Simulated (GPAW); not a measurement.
Records of electronic-structure calculations.

### How the form of the self-energy moves the gap of MoSe2 (P6_3/mmc)

It takes space group P6_3/mmc (No. 194, hexagonal). Conventional cell: a = 3.288 Å, b = 3.288 Å, c = 12.900 Å, α = 90.00°, β = 90.00°, γ = 120.00°. Mo has 6 Se at 2.49 Å nearest. Se has 3 Mo at 2.49 Å nearest. Farther neighbours and most contacts between anions are not listed.

```xyz
6
Lattice="3.2880 0.0000 0.0000 -1.6440 2.8475 0.0000 0.0000 0.0000 12.9000" Properties=species:S:1:pos:R:3 pbc="T T T"
Mo    0.0000    1.8983    3.2250
Mo    1.6440    0.9492    9.6750
Se    0.0000    1.8983    8.0625
Se    1.6440    0.9492    1.6125
Se    0.0000    1.8983   11.2875
Se    1.6440    0.9492    4.8375
```

* method: DFT, PBE, plane waves, PAW (and 1 further level or step)
* program: GPAW 26.7.0
* settings of one run: cutoff 450 eV, GPAW PAW setups 1.2.1 data release, 3×3×1 k-mesh, nbands 153
* cost: 4 runs, 2.3 min in all on 4 MPI ranks of Arm Neoverse N1, shared host (the runs of this entry)
* notes: The database entry behind the starting cell has ideal inner coordinates that were not refined. The cell and positions come from the Crystallography Open Database and are kept as given unless a step says otherwise. Limits: no spin-orbit coupling. Bands and cutoff are finite, so the gap is not at the basis limit. The miss can reach some tenths of an eV and take either sign; the mesh is an error of its own. The 3×3×1 mesh is coarse for this cell, which bears on the long-range parts of exchange and screening.
* G0W0, Godby-Needs plasmon pole: 1.457 eV
* G0W0, full frequency, Hilbert transform: 1.404 eV
* G0W0, multipole: 1.408 eV
* known limits: not at the basis limit; no spin-orbit coupling; coarse k mesh

G0W0, full frequency, Hilbert transform: −0.053 eV against G0W0, Godby-Needs plasmon pole. G0W0, multipole: −0.049 eV against G0W0, Godby-Needs plasmon pole.

[Paths, hosts, dates, memory and timing lines, banners, echoed tables and standing remarks are left out of the program output.]

[Logs are printed without paths, hosts, clocks, repeated set-up lines and the standing remarks that a program may print on its own settings, such as how far it seeks lower states.]

[Runs of the session that timed out or met a known fault of the program may be left out.]

[Hosts, paths, dates, database ids (printed as entryN), source tags and the programs' standing remarks are cut or masked in the printed files.]
